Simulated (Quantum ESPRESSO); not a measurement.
# Bands by layer and vacuum level of monolayer HfNCl, strain -4 %, part 2 of 4

Aim: the bands that angle-resolved photoemission would see on monolayer HfNCl, strain -4 %, and the vacuum level. Spin–orbit coupling is left out of the bands unless a step names it.

Quantum ESPRESSO 7.5; DFT, PBEsol, plane waves, ultrasoft GBRV pseudopotentials, scalar-relativistic.

So far, gap on the k-mesh (eV): step 2 (relaxation) 2.41.

## Step 3: Self-consistent run

The self-consistent run comes first.

Input file scf.in:

```
&control
  calculation = 'scf'
  prefix = 'pes'
  outdir = './tmp'
  pseudo_dir = './pp'
  tprnfor = .true.
/
&system
  ibrav = 0
  nat = 6
  ntyp = 3
  ecutwfc = 40.0
  ecutrho = 200.0
  occupations = 'smearing'
  nbnd = 32
  smearing = 'fd'
  degauss = 0.00147
/
&electrons
  conv_thr = 3.6e-08
  mixing_beta = 0.3
  electron_maxstep = 120
  mixing_mode = 'local-TF'
/
ATOMIC_SPECIES
Cl 35.4500 cl_pbesol_v1.4.uspp.F.UPF
Hf 178.4900 hf_pbesol_v1.uspp.F.UPF
N 14.0070 n_pbesol_v1.2.uspp.F.UPF
CELL_PARAMETERS angstrom
 3.422003270 0.000000000 0.000000000
 -1.711001630 2.963540380 0.000000000
 0.000000000 0.000000000 21.205206340
ATOMIC_POSITIONS crystal
Cl 0.333333330 0.666666670 0.649773270
Hf 0.666666670 0.333333330 0.563707550
N 0.000000000 0.000000000 0.540164970
N 0.666666670 0.333333330 0.459835030
Hf 0.000000000 0.000000000 0.436292450
Cl 0.333333330 0.666666670 0.350226730
K_POINTS automatic
12 12 1 0 0 0
```

Launch:

```bash
> OMP_NUM_THREADS=1 mpirun -n 4 pw.x -nk 4 -in scf.in > scf.out
```

The log of the run:

```text
[banner, memory and clock lines left out]
Program PWSCF v.7.5 starts

          URL

     Message from routine setup:
     using ibrav=0 with symmetry is DISCOURAGED, use correct ibrav instead

     G-vector sticks info

     bravais-lattice index     =            0
     lattice parameter (alat)  =       6.4666  a.u.
     unit-cell volume          =    1451.2104 (a.u.)^3
     number of atoms/cell      =            6
     number of atomic types    =            3
     number of electrons       =        48.00
     number of Kohn-Sham states=           32
     kinetic-energy cutoff     =      40.0000  Ry
     charge density cutoff     =     200.0000  Ry
     scf convergence threshold =      3.6E-08
     mixing beta               =       0.3000
     number of iterations used =            8  local-TF  mixing
     Exchange-correlation= SLA  PW   PSX  PSC
                           (   1   4  10   8   0   0   0)

     celldm(1)=   6.466649  celldm(2)=   0.000000  celldm(3)=   0.000000
     celldm(4)=   0.000000  celldm(5)=   0.000000  celldm(6)=   0.000000

     crystal axes: (cart. coord. in units of alat)
               a(1) = (   1.000000   0.000000   0.000000 )
               a(2) = (  -0.500000   0.866025   0.000000 )
               a(3) = (   0.000000   0.000000   6.196723 )

     reciprocal axes: (cart. coord. in units 2 pi/alat)
               b(1) = (  1.000000  0.577351 -0.000000 )
               b(2) = (  0.000000  1.154701  0.000000 )
               b(3) = (  0.000000 -0.000000  0.161376 )

     PseudoPot. # 1 for Cl read from file:
     ./pp/cl_pbesol_v1.4.uspp.F.UPF
     Pseudo is Ultrasoft + core correction, Zval =  7.0
     Generated by new atomic code, or converted to UPF format
     Using radial grid of  909 points,  6 beta functions with:
                l(1) =   0
                l(2) =   0
                l(3) =   1
                l(4) =   1
                l(5) =   2
                l(6) =   2
     Q(r) pseudized with  8 coefficients,  rinner =    1.300   1.300   1.300
                                                       1.300   1.300

     PseudoPot. # 2 for Hf read from file:
     ./pp/hf_pbesol_v1.uspp.F.UPF
     Pseudo is Ultrasoft + core correction, Zval = 12.0
     Generated by new atomic code, or converted to UPF format
     Using radial grid of  921 points,  8 beta functions with:
                l(1) =   0
                l(2) =   0
                l(3) =   0
                l(4) =   1
                l(5) =   1
                l(6) =   2
                l(7) =   2
                l(8) =   3
     Q(r) pseudized with  6 coefficients,  rinner =    1.200   1.200   1.200
                                                       1.200   1.200   1.200
                                                       1.200

     PseudoPot. # 3 for N  read from file:
     ./pp/n_pbesol_v1.2.uspp.F.UPF
     Pseudo is Ultrasoft + core correction, Zval =  5.0
     Generated by new atomic code, or converted to UPF format
     Using radial grid of  729 points,  4 beta functions with:
                l(1) =   0
                l(2) =   0
                l(3) =   1
                l(4) =   1
     Q(r) pseudized with  8 coefficients,  rinner =    0.900   0.900   0.900

     atomic species   valence    mass     pseudopotential
     Cl                7.00    35.45000     Cl( 1.00)
     Hf               12.00   178.49000     Hf( 1.00)
     N                 5.00    14.00700     N ( 1.00)

     12 Sym. Ops., with inversion, found ( 6 have fractional translation)

   Cartesian axes

     site n.     atom                  positions (alat units)
         1        Cl     tau(   1) = (  -0.0000000   0.5773500   4.0264650  )
         2        Hf     tau(   2) = (   0.5000000   0.2886750   3.4931395  )
         3        N      tau(   3) = (   0.0000000   0.0000000   3.3472527  )
         4        N      tau(   4) = (   0.5000000   0.2886750   2.8494703  )
         5        Hf     tau(   5) = (   0.0000000   0.0000000   2.7035835  )
         6        Cl     tau(   6) = (  -0.0000000   0.5773500   2.1702580  )

     number of k points=    19  Fermi-Dirac smearing, width (Ry)=  0.0015
                       cart. coord. in units 2pi/alat
        k(    1) = (   0.0000000   0.0000000   0.0000000), wk =   0.0138889
        k(    2) = (   0.0000000   0.0962251   0.0000000), wk =   0.0833333
        k(    3) = (   0.0000000   0.1924502   0.0000000), wk =   0.0833333
        k(    4) = (   0.0000000   0.2886753   0.0000000), wk =   0.0833333
        k(    5) = (   0.0000000   0.3849004   0.0000000), wk =   0.0833333
        k(    6) = (   0.0000000   0.4811254   0.0000000), wk =   0.0833333
        k(    7) = (   0.0000000  -0.5773505   0.0000000), wk =   0.0416667
        k(    8) = (   0.0833333   0.1443376   0.0000000), wk =   0.0833333
        k(    9) = (   0.0833333   0.2405627   0.0000000), wk =   0.1666667
        k(   10) = (   0.0833333   0.3367878   0.0000000), wk =   0.1666667
        k(   11) = (   0.0833333   0.4330129   0.0000000), wk =   0.1666667
        k(   12) = (   0.0833333   0.5292380   0.0000000), wk =   0.1666667
        k(   13) = (   0.1666667   0.2886753   0.0000000), wk =   0.0833333
        k(   14) = (   0.1666667   0.3849004   0.0000000), wk =   0.1666667
        k(   15) = (   0.1666667   0.4811254   0.0000000), wk =   0.1666667
        k(   16) = (   0.1666667   0.5773505   0.0000000), wk =   0.0833333
        k(   17) = (   0.2500000   0.4330129   0.0000000), wk =   0.0833333
        k(   18) = (   0.2500000   0.5292380   0.0000000), wk =   0.1666667
        k(   19) = (   0.3333333   0.5773505   0.0000000), wk =   0.0277778

     Dense  grid:    69511 G-vectors     FFT dimensions: (  30,  30, 192)

     Smooth grid:    49451 G-vectors     FFT dimensions: (  27,  27, 162)

     Check: negative core charge=   -0.000017

     Initial potential from superposition of free atoms

     starting charge      44.0000, renormalised to      48.0000

     negative rho (up, down):  2.620E-01 0.000E+00
     Starting wfcs are   42 randomized atomic wfcs

     per-process dynamical memory:    82.9 Mb

     Self-consistent Calculation

     iteration #  1     ecut=    40.00 Ry     beta= 0.30
     Davidson diagonalization with overlap
     ethr =  1.00E-02,  avg # of iterations =  2.6

     negative rho (up, down):  2.424E-01 0.000E+00

     total energy              =    -425.52774221 Ry
     estimated scf accuracy    <      16.48808780 Ry

     iteration #  2     ecut=    40.00 Ry     beta= 0.30
     Davidson diagonalization with overlap
     ethr =  1.00E-02,  avg # of iterations =  1.0

[...]
iteration # 10     ecut=    40.00 Ry     beta= 0.30
     Davidson diagonalization with overlap
     ethr =  5.73E-05,  avg # of iterations =  1.3

     negative rho (up, down):  2.616E-01 0.000E+00

     total energy              =    -424.49479079 Ry
     estimated scf accuracy    <       0.02633625 Ry

     iteration # 11     ecut=    40.00 Ry     beta= 0.30
     Davidson diagonalization with overlap
     ethr =  5.49E-05,  avg # of iterations =  3.5

     negative rho (up, down):  2.815E-01 0.000E+00

     total energy              =    -424.50259485 Ry
     estimated scf accuracy    <       0.01374987 Ry

     iteration # 12     ecut=    40.00 Ry     beta= 0.30
     Davidson diagonalization with overlap
     ethr =  2.86E-05,  avg # of iterations =  4.6

     negative rho (up, down):  2.660E-01 0.000E+00

     total energy              =    -424.49895224 Ry
     estimated scf accuracy    <       0.00848349 Ry

     iteration # 13     ecut=    40.00 Ry     beta= 0.30
     Davidson diagonalization with overlap
     ethr =  1.77E-05,  avg # of iterations =  4.3

     negative rho (up, down):  2.607E-01 0.000E+00

     total energy              =    -424.50071511 Ry
     estimated scf accuracy    <       0.00048702 Ry

     iteration # 14     ecut=    40.00 Ry     beta= 0.30
     Davidson diagonalization with overlap
     ethr =  1.01E-06,  avg # of iterations =  5.4

     negative rho (up, down):  2.522E-01 0.000E+00

     total energy              =    -424.50037621 Ry
     estimated scf accuracy    <       0.00099720 Ry

     iteration # 15     ecut=    40.00 Ry     beta= 0.30
     Davidson diagonalization with overlap
     ethr =  1.01E-06,  avg # of iterations =  4.6

     negative rho (up, down):  2.511E-01 0.000E+00

     total energy              =    -424.50058929 Ry
     estimated scf accuracy    <       0.00020649 Ry

     iteration # 16     ecut=    40.00 Ry     beta= 0.30
     Davidson diagonalization with overlap
     ethr =  4.30E-07,  avg # of iterations =  2.5

     negative rho (up, down):  2.508E-01 0.000E+00

     total energy              =    -424.50063229 Ry
     estimated scf accuracy    <       0.00000231 Ry

     iteration # 17     ecut=    40.00 Ry     beta= 0.30
     Davidson diagonalization with overlap
     ethr =  4.82E-09,  avg # of iterations =  5.1

     negative rho (up, down):  2.511E-01 0.000E+00

     total energy              =    -424.50062989 Ry
     estimated scf accuracy    <       0.00001958 Ry

     iteration # 18     ecut=    40.00 Ry     beta= 0.30
     Davidson diagonalization with overlap
     ethr =  4.82E-09,  avg # of iterations =  4.5

     negative rho (up, down):  2.510E-01 0.000E+00

     total energy              =    -424.50063333 Ry
     estimated scf accuracy    <       0.00000014 Ry

     iteration # 19     ecut=    40.00 Ry     beta= 0.30
     Davidson diagonalization with overlap
     ethr =  2.83E-10,  avg # of iterations =  3.7

     negative rho (up, down):  2.510E-01 0.000E+00

     total energy              =    -424.50063334 Ry
     estimated scf accuracy    <       0.00000006 Ry

     iteration # 20     ecut=    40.00 Ry     beta= 0.30
     Davidson diagonalization with overlap
     ethr =  1.16E-10,  avg # of iterations =  2.2

     negative rho (up, down):  2.510E-01 0.000E+00

     End of self-consistent calculation

          k = 0.0000 0.0000 0.0000 (  6273 PWs)   bands (ev):

   -60.1126 -60.0940 -29.1634 -28.7959 -28.7749 -28.7749 -28.7199 -28.7199
   -14.9401 -14.6711 -13.1181 -12.2915  -4.0692  -3.6284  -3.6284  -3.3067
    -3.0474  -3.0474  -2.2289  -0.7536  -0.7536  -0.7208  -0.7208   0.6073
     4.1333   4.1333   4.7351   5.1508   5.1508   5.1843   5.6270   6.0343

          k = 0.0000 0.0962 0.0000 (  6253 PWs)   bands (ev):

   -60.1111 -60.0931 -29.1572 -28.8274 -28.7832 -28.7776 -28.7503 -28.7259
   -14.8624 -14.6193 -13.0823 -12.2482  -4.0439  -3.9854  -3.5586  -3.2641
    -2.9228  -2.9014  -2.0288  -1.1340  -0.9642  -0.8849  -0.7336   0.5649
     4.1705   4.1916   4.6399   5.2192   5.4071   5.5683   5.8147   6.1597

          k = 0.0000 0.1925 0.0000 (  6229 PWs)   bands (ev):

   -60.1070 -60.0906 -29.1440 -28.9174 -28.8286 -28.8056 -28.7801 -28.7423
   -14.6566 -14.4816 -12.9750 -12.1325  -4.3274  -3.9845  -3.5468  -3.3638
    -2.5822  -2.5749  -1.9306  -1.7450  -1.4260  -1.1312  -0.8349   0.3584
     4.2608   4.3378   4.7508   5.3889   5.8647   6.1331   6.3337   6.6095

          k = 0.0000 0.2887 0.0000 (  6215 PWs)   bands (ev):

   -60.1012 -60.0873 -29.1448 -29.0381 -28.9098 -28.8355 -28.7862 -28.7653
   -14.3966 -14.3019 -12.7974 -11.9839  -4.5538  -3.9193  -3.6428  -3.0960
    -2.9909  -2.5430  -2.1450  -1.6989  -1.4007  -1.3912  -0.9071   0.0664
     4.4591   4.5407   4.9413   5.5896   6.0671   6.6915   6.8724   7.2205

          k = 0.0000 0.3849 0.0000 (  6211 PWs)   bands (ev):

[...]
k = 0.0000 0.4811 0.0000 (  6180 PWs)   bands (ev):

[...]
k = 0.0000-0.5774 0.0000 (  6146 PWs)   bands (ev):

[...]
k = 0.0833 0.1443 0.0000 (  6251 PWs)   bands (ev):

[...]
k = 0.0833 0.2406 0.0000 (  6230 PWs)   bands (ev):

[...]
k = 0.0833 0.3368 0.0000 (  6220 PWs)   bands (ev):

[...]
k = 0.0833 0.4330 0.0000 (  6193 PWs)   bands (ev):

[...]
k = 0.0833 0.5292 0.0000 (  6167 PWs)   bands (ev):

[...]
k = 0.1667 0.2887 0.0000 (  6205 PWs)   bands (ev):

[...]
k = 0.1667 0.3849 0.0000 (  6184 PWs)   bands (ev):

[...]
k = 0.1667 0.4811 0.0000 (  6176 PWs)   bands (ev):

[...]
k = 0.1667 0.5774 0.0000 (  6186 PWs)   bands (ev):

[...]
k = 0.2500 0.4330 0.0000 (  6183 PWs)   bands (ev):

[...]
k = 0.2500 0.5292 0.0000 (  6178 PWs)   bands (ev):

   -60.0850 -60.0818 -29.2137 -29.2031 -29.0331 -28.9440 -28.8659 -28.8261
   -13.8976 -13.8954 -12.0228 -11.7747  -4.5803  -3.9538  -3.6681  -3.3334
    -2.9779  -2.9343  -2.9182  -2.0178  -1.6117  -1.2700  -0.6352   0.1148
     3.2187   4.1564   5.6891   5.8437   6.6626   6.8486   7.4341   8.0437

          k = 0.3333 0.5774 0.0000 (  6186 PWs)   bands (ev):

   -60.0828 -60.0828 -29.1936 -29.1936 -29.0719 -28.9713 -28.8456 -28.8456
   -13.8734 -13.8700 -11.8639 -11.8639  -4.2329  -4.2329  -3.4383  -3.4114
    -3.4114  -2.8127  -2.7831  -1.9424  -1.9424  -0.9461  -0.9461   0.1401
     3.0170   3.9523   5.7470   5.7470   6.9098   7.0779   7.8125   7.8125

     the Fermi energy is     1.8165 ev

!    total energy              =    -424.50063334 Ry
     estimated scf accuracy    <       0.00000002 Ry
     smearing contrib. (-TS)   =       0.00000000 Ry
     internal energy E=F+TS    =    -424.50063334 Ry

     The total energy is F=E-TS. E is the sum of the following terms:
     one-electron contribution =   -2401.78824627 Ry
     hartree contribution      =    1207.03765661 Ry
     xc contribution           =    -180.49979706 Ry
     ewald contribution        =     950.74975339 Ry

     convergence has been achieved in  20 iterations

     negative rho (up, down):  2.510E-01 0.000E+00

     Forces acting on atoms (cartesian axes, Ry/au):

     atom    1 type  1   force =     0.00000000   -0.00000000    0.00233858
     atom    2 type  2   force =     0.00000000    0.00000000    0.00246700
     atom    3 type  3   force =    -0.00000000   -0.00000000    0.00062205
     atom    4 type  3   force =     0.00000000    0.00000000   -0.00062205
     atom    5 type  2   force =     0.00000000   -0.00000000   -0.00246700
     atom    6 type  1   force =     0.00000000    0.00000000   -0.00233858

     Total force =     0.004887     Total SCF correction =     0.000315

     XML data file, charge density, pseudopotentials, collected wavefunctions

                                        0.00s GPU  (     475 calls)
```

Wall time 58 s (4 MPI ranks of Intel Xeon at 2.70GHz, shared host); 3.8 min of CPU time.

Numbers from this step:

* free energy: -5775.6253 eV
* Fermi energy: 1.817 eV

## Step 4: Planar potential and vacuum level

pp.x writes the bare plus Hartree potential and average.x takes its planar mean, whose flat part in the vacuum is the vacuum level.

Input file pp.in:

```
&inputpp
  prefix = 'pes'
  outdir = './tmp'
  filplot = 'v.dat'
  plot_num = 11
/
```

Input file average.in:

```
1
v.dat
1.0
400
3
3.779
```

Launch:

```bash
> OMP_NUM_THREADS=1 pp.x -in pp.in > pp.out
> OMP_NUM_THREADS=1 average.x < average.in > average.out
```

The log of the run:

```text
[banner, memory and clock lines left out]
Program POST-PROC v.7.5 starts

          URL

     ./tmp/pes.save/

     IMPORTANT: XC functional enforced from input :
     Exchange-correlation= PBESOL
                           (   1   4  10   8   0   0   0)
     Any further DFT definition will be discarded
     Please, verify this is what you really want

     G-vector sticks info

     Check: negative core charge=   -0.000017

     negative rho (up, down):  2.510E-01 0.000E+00

     Calling punch_plot, plot_num =  11
     Writing data to file  v.dat
     Message from routine chdens:
     namelist plot not found or invalid, exiting
```

Run time: 4.2 s. Hardware: 1 MPI rank.

This step gave:

| Property | Result |
| --- | --- |
| ionisation potential, upper face | 6.396 eV |
| upper vacuum level less the lowest empty level (Kohn–Sham affinity) | 3.986 eV |
| ionisation potential, lower face | 6.396 eV |

The planar mean, electrostatic potential oscillates, so the rows of the table below give means over windows of 1 Å about each position, cut where the curve ends. Its maxima inside the range that stand out by 2 % of the span (Å: eV): 8.2: -1.64, 10.6: 1.45, 13.0: -1.64. Its minima: 7.4: -12.2, 9.7: -12.8, 11.5: -12.8, 13.8: -12.2.

From the valence-band maximum. The planar mean, electrostatic potential by z; means over each step:

z (Å), planar mean, electrostatic potential (eV) and a bar from the least value:
```
        0        6.4 ##############################
        1        6.4 ##############################
        2        6.4 ##############################
        3        6.4 ##############################
        4        6.4 ##############################
        5        6.4 ##############################
        6        5.9 #############################
        7       -3.9 ########
        8       -4.9 ######
        9       -5.9 ####
       10       -7.0 #
       11       -4.3 #######
       12       -7.6 
       13       -3.6 #########
       14       -6.8 ##
       15        5.3 ############################
       16        6.4 ##############################
       17        6.4 ##############################
       18        6.4 ##############################
       19        6.4 ##############################
       20        6.4 ##############################
       21        6.4 ##############################
```

(Part 2 of 4 ends here.)

[Logs are printed without paths, hosts, clocks, repeated set-up lines and the standing remarks that a program may print on its own settings, such as how far it seeks lower states.]

[Hosts, paths, dates, database ids (printed as entryN), source tags and the programs' standing remarks are cut or masked in the printed files.]

[Maps of the electrostatic potential energy from the unnamed code leave out the sawtooth potential of an applied field or a dipole correction, so their vacuum need not be flat; work functions include it.]
